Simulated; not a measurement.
# The hydrogen on a lattice site H_O in Ga2O3 (R-3c) at charge +1

How does the lattice of Ga2O3 (R-3c) respond to H_O at charge +1, and which states lie at the filling edge? The model is a cell of 80 host atoms with 1 O taken out and 1 H put in.

Method: plane-wave PAW DFT, PBE; relaxation and single points of a defect supercell at fixed charge in a uniform background.

**1. Starting point**

The cell holds 80 atoms: 32 Ga, 47 O and 1 H. Cell: a = 10.798 Å, b = 10.798 Å, c = 10.798 Å, α = 55.9°, β = 55.9°, γ = 55.9°. It derives from Ga2O3 (space group R-3c). Nearest the centre at fractional (0.625, 0.277, 0.473): H48 at 0.00 Å, Ga42 at 1.95 Å, Ga1 at 1.95 Å, Ga53 at 2.10 Å, Ga54 at 2.10 Å, O19 at 2.66 Å, O80 at 2.66 Å, O15 at 2.75 Å. The cell carries charge +1.

As a file:

```xyz
80
Lattice="5.0580 2.9202 9.0826 -5.0580 2.9202 9.0826 0.0000 -5.8404 9.0826" Properties=species:S:1:pos:R:3 pbc="T T T"
Ga    0.0000    0.0000   11.6599
Ga    0.0000    0.0000    8.7760
Ga    0.0000    0.0000    1.9640
Ga    0.0000    0.0000    4.8480
O     0.7665    1.5925    5.6766
O     0.9959   -1.4601    5.6766
O    -1.7624   -0.1324    5.6766
O    -0.7665   -1.5925    7.9473
O     1.7624    0.1324    7.9473
O    -0.9959    1.4601    7.9473
Ga    0.0000   -2.9202   16.2012
Ga    0.0000   -2.9202   13.3173
Ga    0.0000   -2.9202    6.5053
Ga    0.0000   -2.9202    9.3893
O     0.7665   -1.3277   10.2179
O     0.9959   -4.3803   10.2179
O    -1.7624   -3.0526   10.2179
O    -0.7665   -4.5127   12.4886
O     1.7624   -2.7878   12.4886
O    -0.9959   -1.4601   12.4886
Ga   -2.5290    1.4601   16.2012
Ga   -2.5290    1.4601   13.3173
Ga   -2.5290    1.4601    6.5053
Ga   -2.5290    1.4601    9.3893
O    -1.7624    3.0526   10.2179
O    -1.5331    0.0000   10.2179
O    -4.2914    1.3277   10.2179
O    -3.2955   -0.1324   12.4886
O    -0.7665    1.5925   12.4886
O    -3.5249    2.9202   12.4886
Ga   -2.5290   -1.4601   20.7425
Ga   -2.5290   -1.4601   17.8586
Ga   -2.5290   -1.4601   11.0466
Ga   -2.5290   -1.4601   13.9306
O    -1.7624    0.1324   14.7593
O    -1.5331   -2.9202   14.7593
O    -4.2914   -1.5925   14.7593
O    -3.2955   -3.0526   17.0299
O    -0.7665   -1.3277   17.0299
O    -3.5249    0.0000   17.0299
Ga    2.5290    1.4601   16.2012
Ga    2.5290    1.4601   13.3173
Ga    2.5290    1.4601    6.5053
Ga    2.5290    1.4601    9.3893
O     3.2955    3.0526   10.2179
O     3.5249    0.0000   10.2179
O     0.7665    1.3277   10.2179
H     1.7624   -0.1324   12.4886
O     4.2914    1.5925   12.4886
O     1.5331    2.9202   12.4886
Ga    2.5290   -1.4601   20.7425
Ga    2.5290   -1.4601   17.8586
Ga    2.5290   -1.4601   11.0466
Ga    2.5290   -1.4601   13.9306
O     3.2955    0.1324   14.7593
O     3.5249   -2.9202   14.7593
O     0.7665   -1.5925   14.7593
O     1.7624   -3.0526   17.0299
O     4.2914   -1.3277   17.0299
O     1.5331    0.0000   17.0299
Ga    0.0000    2.9202   20.7425
Ga    0.0000    2.9202   17.8586
Ga    0.0000    2.9202   11.0466
Ga    0.0000    2.9202   13.9306
O     0.7665    4.5127   14.7593
O     0.9959    1.4601   14.7593
O    -1.7624    2.7878   14.7593
O    -0.7665    1.3277   17.0299
O     1.7624    3.0526   17.0299
O    -0.9959    4.3803   17.0299
Ga    0.0000    0.0000   25.2838
Ga    0.0000    0.0000   22.3999
Ga    0.0000    0.0000   15.5879
Ga    0.0000    0.0000   18.4719
O     0.7665    1.5925   19.3006
O     0.9959   -1.4601   19.3006
O    -1.7624   -0.1324   19.3006
O    -0.7665   -1.5925   21.5712
O     1.7624    0.1324   21.5712
O    -0.9959    1.4601   21.5712
```

Known beforehand: the electronic dielectric constant, (4.48, 4.48, 4.34), and the static one, (13.08, 13.08, 18.82), from a response run on this crystal (DFPT, PBEsol) at that run's own cell.

The cell's shortest repeat is 10.1 Å.

**2. Geometry, PBE**

Each atom starts 0.05 Å or so off its site in a random direction: a symmetric start keeps its symmetry, and would miss off-centre moves and Jahn–Teller distortions. Forces are taken at the zone centre alone. The cell holds 1 electron fewer than the neutral one, with a uniform background that keeps it neutral on the whole.

Input file qp1.relax_smeared/input.yaml:

```yaml
crystal:
  lattice:
    - [2.52897545, 1.46010467, 4.54130801]
    - [-2.52897545, 1.46010467, 4.54130801]
    - [0.0, -2.92020929, 4.54130802]
  atoms:
    - { symbol: Ga, position: [0.85584135, 0.85584135, 0.85584135] }
    - { symbol: Ga, position: [0.64415865, 0.64415865, 0.64415865] }
    - { symbol: Ga, position: [0.14415865, 0.14415865, 0.14415865] }
    - { symbol: Ga, position: [0.35584135, 0.35584135, 0.35584135] }
    - { symbol: O, position: [0.75, 0.44690031, 0.05309969] }
    - { symbol: O, position: [0.44690031, 0.05309969, 0.75] }
    - { symbol: O, position: [0.05309969, 0.75, 0.44690031] }
    - { symbol: O, position: [0.25, 0.55309969, 0.94690031] }
    - { symbol: O, position: [0.94690031, 0.25, 0.55309969] }
    - { symbol: O, position: [0.55309969, 0.94690031, 0.25] }
  supercell: [2, 2, 2]
  defects: [{ substitution: { at: 47, symbol: H } }]
total_charge: 1
basis:
  ecutwfc: 420
  xc_grid: 2
hamiltonian:
  xc: pbe
  pseudopotentials: { kind: paw, paw: { folder: soft_1 } }
kpoints:
  mp_grid: { grid: [1, 1, 1] }
scf:
  occupations: { method: fermi_dirac, width: 0.01 }
  max_iter: 80
output:
  forces: true
  charged_corrections:
    epsilon: [4.48, 4.48, 4.34]
    static_epsilon: [13.08, 13.08, 18.82]
relax:
  f_tol: 0.01
  max_steps: 80
  random_displacement: { amplitude: 0.05, seed: 7352 }
checkpoint:
  write: "../qp1.relax_smeared.run"
  compress: false
  write_wavefunctions: true
  write_every: 100000
```

Started as:

```console
> dft run input.yaml --threads 4 --pin off --max-ram 7536MiB --backend cpu --events-out ev --progress --plain --runs-dir out
```

Numbers of over 12 decimals in the logs are rounded to 6 here.

The log of the run:

```text
[... repeated set-up lines and file paths are left out, and long positions are rounded to six places ...]
Engine: dft, aarch64-unknown-linux-gnu
Pseudopotentials: kind: paw
Pseudopotential: Ga, paw, valence charge 13, recommended cutoff 420 eV (normal), soft_1/Ga.paw
Pseudopotential: O, paw, valence charge 6, recommended cutoff 420 eV (normal), soft_1/O.paw
Pseudopotential: H, paw, valence charge 1, recommended cutoff 420 eV (normal), soft_1/H.paw
Functional definition: PBE
  parameter kappa = 0.804
  parameter beta = 0.066725
  exchange = pbe_x(kappa = kappa, mu = beta*pi^2/3)
  correlation = pbe_c(beta = beta)
Crystal: 80 atoms, lattice volume = 804.916 Å³
Basis set: ecut = 420 eV, 15679 PW (Γ), exchange–correlation on 150×150×150 points (8 copies of the dense FFT grid, shifted against one another)
Bands: 429, of which v1, the nominal top of the filled ones, is band 349 counted from 1 (348 counted from 0)
Symmetry: 1 space group operations
k-points: 1
Non-local potential: Ga, projectors of the file, l = 0: 2, l = 1: 2, l = 2: 3, l = 3: 1
Non-local potential: O, projectors of the file, l = 0: 2, l = 1: 2, l = 2: 1
Non-local potential: H, projectors of the file, l = 0: 2, l = 1: 1
PAW form: soft (Blöchl's): semilocal exchange-correlation on the pseudo side does not see the compensation charge
PAW one-centre angular grid: Ga, 590 points (default); XC on 64 Gauss nodes
PAW one-centre angular grid: O, 110 points (default); XC on 64 Gauss nodes
PAW one-centre angular grid: H, 110 points (default); XC on 64 Gauss nodes
Initial density: superposition of atomic densities (chi_scale 0.1, normalization cell, long waves kept (reshape's long-wave potential 0.34 eV rms))
Initial wavefunctions: pseudopotential atomic-orbital guess
Functional: x = pbe(κ = 0.804, μ = 0.219515), c = pbe(β = 0.066725)
SCF iter   1: F=—  HF=-147794.427640 eV  |F-HF|=—  |Δ(HF+E_count)|=         —  Δρ=1.27e-1  dr2=5.66e1  ethr=3.10e-3  ⟨swp⟩=5.0  Hψ=1350  notcnv=0  defer=27
preconditioner: auto → Resta (q_TF=auto, 2.664 Å⁻¹)  ε∞=4.4  [insulator: Δε(μ)=2.783 eV  Ē_g=18.746 eV  σ=0.010 eV  W_gap=1.00  n_scr=276 (ndim 8)  ℏωp=34.6 eV  f_vac=0.000  D(μ)=0.00/eV (n_scr^D=0)  ε∞_Penn≈4.4]
SCF iter   2: F=—  HF=-147779.801672 eV  |F-HF|=—  |Δ(HF+E_count)|=    1.46e1  Δρ=5.88e-2  dr2=1.38e1  ethr=3.10e-3  ⟨swp⟩=2.0  Hψ=800  notcnv=0  defer=76
SCF iter   3: F=—  HF=-147775.040824 eV  |F-HF|=—  |Δ(HF+E_count)|=    4.76e0  Δρ=1.74e-2  dr2=1.44e0  ethr=1.97e-3  ⟨swp⟩=2.0  Hψ=659  notcnv=0  defer=76
SCF iter   4: F=—  HF=-147774.006014 eV  |F-HF|=—  |Δ(HF+E_count)|=    1.03e0  Δρ=4.64e-3  dr2=1.33e-1  ethr=2.06e-4  ⟨swp⟩=2.0  Hψ=800  notcnv=0  defer=76
SCF iter   5: F=—  HF=-147774.144829 eV  |F-HF|=—  |Δ(HF+E_count)|=   1.39e-1  Δρ=1.15e-3  dr2=1.02e-2  ethr=1.91e-5  ⟨swp⟩=3.0  Hψ=706  notcnv=0  defer=76
SCF iter   6: F=—  HF=-147774.150894 eV  |F-HF|=—  |Δ(HF+E_count)|=   6.07e-3  Δρ=2.87e-4  dr2=6.99e-4  ethr=1.46e-6  ⟨swp⟩=2.0  Hψ=659  notcnv=0  defer=76
SCF iter   7: F=—  HF=-147774.152401 eV  |F-HF|=—  |Δ(HF+E_count)|=   1.51e-3  Δρ=1.26e-4  dr2=9.17e-5  ethr=1.00e-7  ⟨swp⟩=2.0  Hψ=702  notcnv=0  defer=76
SCF iter   8: F=—  HF=-147774.152362 eV  |F-HF|=—  |Δ(HF+E_count)|=   3.88e-5  Δρ=5.32e-5  dr2=2.09e-5  ethr=1.31e-8  ⟨swp⟩=3.0  Hψ=702  notcnv=0  defer=76
SCF iter   9: F=-147774.152370 eV  HF=-147774.152369 eV  |F-HF|=1.21e-6  |Δ(HF+E_count)|=   6.70e-6  Δρ=1.65e-5  dr2=2.33e-6  ethr=3.58e-10  ⟨swp⟩=3.0  Hψ=1807  notcnv=0
SCF 1 converged in 9 iterations: F = -147774.152370 eV  dr2 = 2.33e-6
  greatest PAW one-centre occupation: 0.998 electrons in one spin orbital (limit 2), on the Ga atom at site 42 (counted from 0), in its partial waves of l = 2
relax step   1: F+E_penalty+E_count = -147774.15237016 eV  Δ(F+E_penalty+E_count) = +0.000e0 eV  max|allowed force component| = 2.056e0 eV/Å  Δτ_max = 0.0000 Å  (9 SCF iters, dr2 threshold 2.50e-6 eV, accepted)
[... the SCF cycles and remarks between the steps are left out from here to the last step ...]
relax step   2: F+E_penalty+E_count = -147775.59387356 eV  Δ(F+E_penalty+E_count) = -1.442e0 eV  max|allowed force component| = 8.575e-1 eV/Å  Δτ_max = 0.1568 Å  (6 SCF iters, dr2 threshold 1.00e-4 eV, accepted)
relax step   3: F+E_penalty+E_count = -147775.97545717 eV  Δ(F+E_penalty+E_count) = -3.816e-1 eV  max|allowed force component| = 3.520e-1 eV/Å  Δτ_max = 0.1174 Å  (6 SCF iters, dr2 threshold 4.60e-5 eV, accepted)
relax step   4: F+E_penalty+E_count = -147776.11644286 eV  Δ(F+E_penalty+E_count) = -1.410e-1 eV  max|allowed force component| = 1.750e-1 eV/Å  Δτ_max = 0.0825 Å  (7 SCF iters, dr2 threshold 2.09e-5 eV, accepted)
relax step   5: F+E_penalty+E_count = -147776.12699649 eV  Δ(F+E_penalty+E_count) = -1.055e-2 eV  max|allowed force component| = 2.191e-2 eV/Å  Δτ_max = 0.0163 Å  (6 SCF iters, dr2 threshold 5.16e-6 eV, accepted)
SCF iter   1: F=—  HF=-147776.127681 eV  |F-HF|=—  |Δ(HF+E_count)|=         —  Δρ=6.79e-4  dr2=1.35e-3  ethr=2.02e-6  ⟨swp⟩=4.0  Hψ=1052  notcnv=0  defer=75
SCF iter   2: F=—  HF=-147776.127349 eV  |F-HF|=—  |Δ(HF+E_count)|=   3.31e-4  Δρ=3.32e-4  dr2=3.22e-4  ethr=1.93e-7  ⟨swp⟩=2.0  Hψ=654  notcnv=0  defer=75
SCF iter   3: F=—  HF=-147776.127296 eV  |F-HF|=—  |Δ(HF+E_count)|=   5.34e-5  Δρ=6.25e-5  dr2=2.83e-5  ethr=4.61e-8  ⟨swp⟩=2.0  Hψ=637  notcnv=0  defer=75
SCF iter   4: F=—  HF=-147776.127575 eV  |F-HF|=—  |Δ(HF+E_count)|=   2.78e-4  Δρ=2.36e-5  dr2=4.15e-6  ethr=4.06e-9  ⟨swp⟩=2.0  Hψ=702  notcnv=0  defer=75
SCF iter   5: F=—  HF=-147776.127575 eV  |F-HF|=—  |Δ(HF+E_count)|=   4.76e-7  Δρ=1.00e-5  dr2=6.65e-7  ethr=5.95e-10  ⟨swp⟩=2.0  Hψ=692  notcnv=0  defer=75
SCF iter   6: F=-147776.127575 eV  HF=-147776.127575 eV  |F-HF|=2.71e-8  |Δ(HF+E_count)|=   8.57e-8  Δρ=2.86e-6  dr2=7.20e-8  ethr=1.43e-11  ⟨swp⟩=2.0  Hψ=1469  notcnv=0
SCF 6 converged in 6 iterations: F = -147776.127575 eV  dr2 = 7.20e-8
relax step   6: F+E_penalty+E_count = -147776.12757487 eV  Δ(F+E_penalty+E_count) = -5.784e-4 eV  max|allowed force component| = 5.699e-3 eV/Å  Δτ_max = 0.0060 Å  (6 SCF iters, accepted)
NSCF: frozen V_eff on 1 k-points
the band table was solved once a step of the walk had ended and its energy, with any forces and stress, was formed, with the checks that follow a solve (1522 applications of the Hamiltonian). They found nothing against the state; [...]
SCF converged after 6 iterations
Free energy (F): -147776.127575 eV
Harris-Foulkes:  -147776.127575 eV  (|F-HF|=2.71e-8)
Internal energy: -147776.127575 eV  (E = F + TS)
E sigma→0 (E₀):  -147776.127575 eV
Fermi energy:    9.747101 eV
--- Per-component energies (eV) ---
  E_band       = -398.920065
  E_kinetic    = 11513.638305
  E_local      = -52668.331506  (includes V_loc(G=0)·N_el)
  E_nonlocal   = -306.197587
  E_hartree    = 31364.975218
  E_xc         = -5334.503258
  E_vxc        = -6026.320201  (∫ρ·V_xc dr)
  E_paw        = -71711.311177  (= ΣΔE_a)
  E_vpaw       = -15641.689264  (= ΣTr[D̂ρ^β])
  E_aug_tail   = 0.028215  (compensation charges beyond the density's cutoff)
  E_ewald      = -60634.425784
  E_smearing   = -0.000000  (= −TS)
  E_closure    = -0.000000  (closes the sum)
  E_deformation_potential = 17.804944  (in the stress; not in F)
  Σ components = -147776.127575   (vs F -147776.127575, Δ=0.00e0)
--- Forces (eV/Å), atoms counted from 1 ---
  atom   1  Ga     0.00453579    -0.00240138    -0.00194585
  atom   2  Ga     0.00121111    -0.00083791    -0.00186321
  [... 12 atoms left out ...]
  atom  15  O     -0.00078114     0.00076744     0.00145134
  [... 3 atoms left out ...]
  atom  19  O     -0.00077002     0.00222683     0.00053737
  [... 22 atoms left out ...]
  atom  42  Ga     0.00073709    -0.00569898     0.00220869
  [... 4 atoms left out ...]
  atom  47  O      0.00084659     0.00017754     0.00124701
  atom  48  H     -0.00159728     0.00343017     0.00042156
  [... 4 atoms left out ...]
  atom  53  Ga     0.00105683     0.00082487    -0.00060342
  atom  54  Ga    -0.00047678    -0.00052069     0.00054063
  atom  55  O     -0.00155937     0.00212670    -0.00089803
  [... 24 atoms left out ...]
  atom  80  O     -0.00166135     0.00117207    -0.00071181
  max |Σ_I F_I| component: 2.60e-5 eV/Å
--- Charged-cell corrections in eV (Makov–Payne, q = +1.000 e, ε = [13.080, 13.080, 18.820]) ---
  F (periodic)     = -147776.127575  (uncorrected; the corrections below are reported, never added to it)
  E_corr1          = +0.151250  (monopole, q²α_M/2ε̄L, of the cell on which ε is isotropic)
  F Makov-Payne    = -147775.976325  (F + E_corr1; no measured alignment; for a localised charge, not one spread in a band: unchecked)
  no potential alignment in this run, which stands beside a crystal: run the host's input off dft write-host-input, and read the two finished runs by dft place-levels (neither reads a slab, a wire or a sheet, whose cell leaves a vacuum)
--- Band table (eV) ---
  k-point 0: bands = ["-10.1566", "-9.4057", "-9.3691", "-9.3630", [... 421 left out ...] "20.0689", "20.1175", "20.1315", "20.1535"]
--- Relaxed structure (6 steps of the walk, 6 accepted, 0 SCFs on fresh bases) ---
  F+E_penalty+E_count = -147776.12757487 eV   max|allowed force component| = 5.699e-3 eV/Å
  atoms:
    - { symbol: Ga, position: [0.422915, 0.430980, 0.423852] }
    - { symbol: Ga, position: [0.321514, 0.320721, 0.321071] }
    [... 12 atoms left out ...]
    - { symbol: O, position: [0.379293, 0.222521, 0.526661] }
    [... 3 atoms left out ...]
    - { symbol: O, position: [0.478667, 0.126560, 0.768617] }
    [... 22 atoms left out ...]
    - { symbol: Ga, position: [0.827720, 0.326034, 0.318885] }
    [... 4 atoms left out ...]
    - { symbol: O, position: [0.527133, 0.374825, 0.223980] }
    - { symbol: H, position: [0.625303, 0.303035, 0.446842] }
    [... 4 atoms left out ...]
    - { symbol: Ga, position: [0.567626, 0.058708, 0.580643] }
    - { symbol: Ga, position: [0.683011, 0.169232, 0.691169] }
    - { symbol: O, position: [0.871354, 0.223192, 0.527362] }
    [... 24 atoms left out ...]
    - { symbol: O, position: [0.771983, 0.981257, 0.623307] }
```

The job ended after 49 s (4 threads of Arm Neoverse V2, shared host; peak memory 1.4 GiB; 3 min of CPU time).

Step by step:

| step | energy less that of the first step (eV) | largest force component (eV/Å) |
| --- | --- | --- |
| 1 | 0.0000 | 2.0560 |
| 2 | -1.4415 | 0.8575 |
| 3 | -1.8231 | 0.3520 |
| 4 | -1.9641 | 0.1750 |
| 5 | -1.9746 | 0.0219 |
| 6 | -1.9752 | 0.0057 |

The atoms that moved most (Å, from the sites as typed, ahead of the random displacement, the mean shift of all atoms taken out):

| atom | dx | dy | dz | length |
| --- | --- | --- | --- | --- |
| H48 | -0.137 | 0.236 | 0.000 | 0.273 |
| Ga54 | 0.065 | -0.085 | 0.086 | 0.137 |
| Ga53 | 0.041 | -0.099 | -0.086 | 0.137 |
| O57 | 0.034 | 0.040 | -0.062 | 0.081 |
| O46 | -0.052 | -0.010 | 0.062 | 0.081 |
| Ga42 | 0.004 | 0.050 | 0.056 | 0.075 |
| Ga1 | -0.045 | 0.021 | -0.056 | 0.075 |
| O80 | -0.067 | 0.022 | 0.012 | 0.072 |

The largest force component ends at 0.0057 eV/Å, within the tolerance of 0.01 eV/Å. The energy fell by 1.98 eV, counted from the randomly displaced start.

Neighbours of H48 at the end:

| atom | distance (Å) |
| --- | --- |
| Ga1 | 1.893 |
| Ga42 | 1.893 |
| Ga53 | 2.448 |
| Ga54 | 2.448 |
| O47 | 2.714 |
| O66 | 2.714 |
| O15 | 2.782 |
| O55 | 2.782 |
| O29 | 2.821 |
| O50 | 2.822 |
| O19 | 2.827 |
| O80 | 2.827 |

(Part 1 of 2 ends here.)

[Logs are printed without paths, hosts, clocks, repeated set-up lines and the standing remarks that a program may print on its own settings, such as how far it seeks lower states.]

[Hosts, paths, dates, database ids (printed as entryN), source tags and the programs' standing remarks are cut or masked in the printed files.]

[A defect's name tells the site on which it was built; relaxed atoms can leave that site.]

[For some hosts the program warned that the k-mesh of the response run may be too coarse for force constants and the static dielectric constant; such warnings are not shown here.]
